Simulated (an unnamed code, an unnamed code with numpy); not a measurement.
# PbSe: band edges, effective masses and transport, part 2 of 2

Wanted: the gap, valleys, effective masses and constant-relaxation-time transport of PbSe.

unnamed code; DFT r2SCAN, scalar-relativistic, plane waves, PAW; PAW set soft_1.

So far, gap on the ground-state mesh (eV): step 2 (a first look on a coarse mesh) 0.586; step 3 (relaxation) 0.674; step 4 (tight relaxation) 0.672; step 6 (effective masses) 0.672.

## Step 7: Boltzmann transport at constant relaxation time

Boltzmann transport with one relaxation time: doping only moves the chemical potential, and τ drops out of the Seebeck and Hall coefficients.

This step: DFT r2SCAN, scalar-relativistic, plane waves, PAW; PAW set soft_1 (unnamed code with numpy post-processing).

This step gave:

- hole density-of-states mass at 300 K: 0.392 m_e, all valleys
- electron density-of-states mass at 300 K: 0.396 m_e, all valleys; rough where light
- gap used: 0.6723 eV

Rigid bands, constant relaxation time; rows that the mesh does not resolve are left out; x, y and z agree. Transport, by row, the first 40 of 46 rows:

```
T (K)  doping (cm^-3, + holes)  mu - E_VBM (eV)  S x (uV/K)  sigma/tau x (1/(Ω m s))  kappa_e/tau x (W/(m K s))  S² sigma/tau x (W/(m K² s))  R_H, B along z (cm³/C)  Lorenz number (1e-8 V²/K²)  conductivity mass (m_e)  minority/majority carriers  mean S with tau ~ 1/DOS (uV/K)
  300                 -1.00e21            1.189         -27                  8.94e19                    6.56e14                      6.50e10                -0.00398                        2.45                    0.315                    6.60e-23                            -4.3
  300                 -3.00e20           0.9657       -42.3                  3.25e19                    2.36e14                      5.82e10                 -0.0171                        2.41                     0.26                    1.20e-18                           -12.7
  300                 -1.00e20           0.8354       -66.8                  1.28e19                    9.01e13                      5.73e10                 -0.0575                        2.34                    0.219                    5.70e-16                           -27.8
  300                 -1.00e19           0.6971      -188.7                  1.60e18                    9.47e12                      5.71e10                  -0.609                        1.97                    0.176                    1.20e-12                          -130.4
  300                 -3.00e18           0.6573      -282.7                  4.96e17                    2.81e12                      3.96e10                   -2.04                        1.89                    0.171                    1.90e-11                            -222
  300                 -1.00e18           0.6263      -374.4                  1.67e17                    9.31e11                      2.34e10                   -6.13                        1.86                    0.169                    1.90e-10                            -313
  300                 -1.00e17           0.5656      -571.4                  1.67e16                    9.29e10                       5.46e9                   -61.3                        1.85                    0.168                     1.90e-8                          -509.8
  300                  1.00e17           0.1064       570.5                  1.77e16                    9.94e10                       5.76e9                    59.1                        1.87                    0.159                     1.90e-8                           515.1
  300                  1.00e18           0.0456       373.5                  1.76e17                    9.96e11                      2.46e10                     5.9                        1.88                     0.16                    1.90e-10                           318.5
  300                  3.00e18           0.0146       282.1                  5.24e17                    3.00e12                      4.17e10                    1.96                        1.91                    0.161                    1.90e-11                           227.8
  300                  1.00e19          -0.0253       188.6                  1.69e18                    1.01e13                      6.02e10                   0.585                        1.99                    0.166                    1.20e-12                           135.1
  300                  1.00e20          -0.1602        68.3                  1.32e19                    9.36e13                      6.15e10                  0.0542                        2.37                    0.214                    6.50e-16                            16.9
  300                  3.00e20          -0.2743        52.3                  3.16e19                    2.48e14                      8.65e10                  0.0152                        2.62                    0.268                    2.60e-18                            -2.2
  300                  1.00e21          -0.4126        59.2                  8.98e19                    6.58e14                      3.15e11                 0.00353                        2.44                    0.314                    3.70e-21                             0.1
  600                 -1.00e21            1.178       -54.5                  8.86e19                    1.31e15                      2.63e11                -0.00389                        2.46                    0.318                    2.70e-12                           -10.1
  600                 -3.00e20           0.9518       -83.6                  3.19e19                    4.52e14                      2.23e11                  -0.017                        2.37                    0.265                    7.20e-10                           -29.7
  600                 -1.00e20           0.8146      -128.6                  1.22e19                    1.64e14                      2.02e11                 -0.0566                        2.24                    0.231                     3.10e-8                           -64.5
  600                 -3.00e19           0.7126      -202.8                  4.05e18                    5.07e13                      1.66e11                  -0.198                        2.09                    0.209                     7.30e-7                          -132.3
  600                 -1.00e19           0.6422      -286.5                  1.40e18                    1.70e13                      1.15e11                  -0.601                        2.02                    0.201                     8.60e-6                            -214
  600                 -3.00e18           0.5748      -385.9                  4.28e17                    5.17e12                      6.38e10                   -2.01                        2.01                    0.197                     1.10e-4                          -312.7
  600                 -1.00e18           0.5166      -477.9                  1.44e17                    1.91e12                      3.28e10                   -6.02                        2.22                    0.196                     9.70e-4                          -404.5
  600                 -1.00e17           0.4013      -547.2                  1.70e16                    2.01e12                       5.09e9                   -43.2                        19.7                        -                       0.083                            -484
  600                  1.00e17           0.2726       560.9                  1.74e16                    1.99e12                       5.47e9                    41.8                        19.1                        -                       0.083                           492.8
  600                  1.00e18           0.1574       486.1                  1.47e17                    2.17e12                      3.48e10                    5.78                        2.45                    0.191                     9.70e-4                             405
  600                  3.00e18           0.0992       394.3                  4.39e17                    5.95e12                      6.82e10                    1.93                        2.26                    0.193                     1.10e-4                           312.7
  600                  1.00e19           0.0323       295.5                  1.44e18                    1.97e13                      1.25e11                   0.576                        2.28                    0.196                     8.70e-6                           212.7
  600                  3.00e19          -0.0368       213.5                  4.11e18                    5.89e13                      1.88e11                   0.188                        2.39                    0.206                     7.60e-7                           127.7
  600                  1.00e20          -0.1326       145.4                  1.22e19                    1.93e14                      2.57e11                  0.0531                        2.64                    0.232                     3.60e-8                              52
  600                  3.00e20          -0.2469         116                  3.08e19                    5.26e14                      4.14e11                  0.0151                        2.85                    0.275                     1.30e-9                             9.2
  600                  1.00e21          -0.3926          97                  8.70e19                    1.24e15                      8.19e11                 0.00342                        2.37                    0.324                    2.30e-11                               4
  900                 -1.00e21            1.161       -82.7                  8.72e19                    1.94e15                      5.96e11                -0.00374                        2.48                    0.323                     1.60e-8                           -18.1
  900                 -3.00e20           0.9281      -123.3                  3.08e19                    6.56e14                      4.69e11                 -0.0165                        2.36                    0.274                     1.10e-6                           -50.7
  900                 -1.00e20           0.7794      -181.8                  1.15e19                    2.33e14                      3.80e11                  -0.055                        2.25                    0.245                     2.20e-5                          -102.5
  900                 -3.00e19           0.6571      -266.3                  3.68e18                    7.34e13                      2.61e11                  -0.191                        2.21                     0.23                     3.60e-4                          -183.9
  900                 -1.00e19           0.5628      -350.4                  1.27e18                    3.02e13                      1.55e11                  -0.575                        2.65                    0.223                      0.0036                          -267.8
  900                 -3.00e18           0.4689        -409                  4.11e17                    2.70e13                      6.87e10                   -1.68                        7.31                        -                       0.039                          -334.3
  900                 -1.00e18           0.3997      -309.1                  2.01e17                    4.36e13                      1.92e10                   -2.44                        24.1                        -                        0.23                          -270.5
  900                 -1.00e17           0.3484       -36.6                  1.55e17                    5.46e13                       2.08e8                  -0.681                        39.1                        -                        0.85                           -59.8
  900                  1.00e17           0.3359        47.4                  1.55e17                    5.48e13                       3.48e8                  0.0557                        39.4                        -                        0.85                             7.7
  900                  1.00e18           0.2846         329                  1.96e17                    4.52e13                      2.12e10                    2.06                        25.6                        -                        0.23                           239.6
```

Mean of the diagonal. Seebeck coefficient against p-type doping:

```
p-type doping (cm^-3)  300 K (μV/K)  600 K (μV/K)  900 K (μV/K)
               1.0e17           570           561          47.4
               1.0e18           374           486           329
               3.0e18           282           394           440
               1.0e19           189           296           385
               3.0e19             -           214           303
               1.0e20          68.3           145           224
               3.0e20          52.3           116           174
               1.0e21          59.2            97           131
```

The density of states has structure finer than the step of the table below, so its rows give means over 0.1 eV, whole bins alone (the curve runs from -1.5 to 2.16 eV). Peaks (eV: height): -0.84: 3.51.

Density of states against energy, zero at the valence-band maximum; means over each step:

```
energy (eV)  density of states (states/eV/cell)
       -1.4                                1.18
       -1.3                               0.891
       -1.2                                1.00
       -1.1                                1.16
       -1.0                                1.39
       -0.9                                2.02
       -0.8                                2.25
       -0.7                                1.16
       -0.6                               0.904
       -0.5                               0.745
       -0.4                               0.483
       -0.3                               0.172
       -0.2                              0.0879
       -0.1                              0.0403
        0.0                             0.00720
        0.1                                   0
        0.2                                   0
        0.3                                   0
        0.4                                   0
        0.5                                   0
        0.6                                   0
        0.7                              0.0157
        0.8                              0.0499
        0.9                              0.0888
        1.0                               0.137
        1.1                               0.195
        1.2                               0.270
        1.3                               0.366
        1.4                               0.489
        1.5                               0.701
        1.6                               0.817
        1.7                               0.935
        1.8                                1.05
        1.9                                1.13
        2.0                                1.23
        2.1                                1.46
```

The hot, lightly doped rows show conduction by both carriers. Its onset is set by the gap, which a semilocal level does not get right.

Settings: bands on 16×16×16 points, 940 star functions (5 a point), sums on 99×99×99; no shift of the gap.

The thermal density-of-states mass of electrons, 0.40 mₑ, agrees with 0.38 mₑ from the curvature and the valley count.

## Step 8: What came out

```yaml
gap: 0.672 eV, direct
valence_band_maximum: L
conduction_band_minimum: L
electron_masses_m: 0.135, 0.135, 0.192
electron_valleys: 4
hole_masses_m: 0.111, 0.111, 0.248
hole_valleys: 4
seebeck_coefficient_at_300_k_n_type_1e19_cm_minus3_x_y_z: -189, -189, -189 µV/K
seebeck_coefficient_at_300_k_p_type_1e19_cm_minus3_x_y_z: 189, 189, 189 µV/K
```

In words: PbSe has a direct gap of 0.67 eV at this level, from L to L, with conductivity masses of 0.15 mₑ (from the curvature) for electrons and 0.14 mₑ for holes. At 1e20 cm⁻³ and 300 K the power factor over τ is about equal for electrons and holes. At low doping and high temperature, carriers excited across this gap cut the Seebeck coefficient and raise the Lorenz number. Between 1e17 and 1e18 cm⁻³ the Seebeck coefficient of holes falls by 197 µV/K, the (k/e) ln 10 = 198 µV/K a decade of a non-degenerate gas. The Lorenz number goes from 1.87 there (1.86 for one parabolic band at constant τ) to 2.44 at 1e21 cm⁻³, near the degenerate limit of 2.44, in 1e-8 V²/K². Semilocal functionals usually give gaps that are too small, and light masses that are too light along with them. Spin–orbit coupling is left out, which can shift and split bands of the heavier elements. The PAW files were made for PBE, whichever functional acts on the valence electrons.

Calculation against experiment:

| quantity | measured | r2SCAN |
| --- | --- | --- |
| band gap (least gap) (eV) | 0.24 | 0.67 (+0.43 eV) |

Measured values from pmc:9296461 (2022).

**Verdict.** The band gap is off by +0.43 eV. An optical gap can lie under the band gap by the exciton's binding. Spin-orbit coupling, left out here, can change the gap with such heavy elements. Zero-point and thermal motion shift the measured gap.

Wall times in the study that this comes from, which may hold more runs than are used here (unnamed code, r2SCAN, PbSe, 2 atoms, cutoff 500 eV), all on 4 threads of Intel Xeon at 2.50GHz (Skylake/Cascade Lake), shared host:

| run | k-mesh | dense mesh | runs | wall time |
| --- | --- | --- | --- | --- |
| SCF | 6×6×6 | – | 1 | 3.2 s |
| cell relaxation | 8×8×8 | – | 2 | 14 to 16 s each |
| SCF, dense-mesh levels and bands, from a saved state | 8×8×8 | 16×16×16 | 1 | 9.6 s |
| SCF and states at listed k-points, from a saved state | 8×8×8 | – | 1 | 7.1 s |

Each time is that of one step. Some steps read the files of earlier runs, which need not all be listed here.

[Launcher and loader lines and one remark on files are left out of these logs.]

[Logs are printed without paths, hosts, clocks, repeated set-up lines and the standing remarks that a program may print on its own settings, such as how far it seeks lower states.]

[Hosts, paths, dates, database ids (printed as entryN), source tags and the programs' standing remarks are cut or masked in the printed files.]
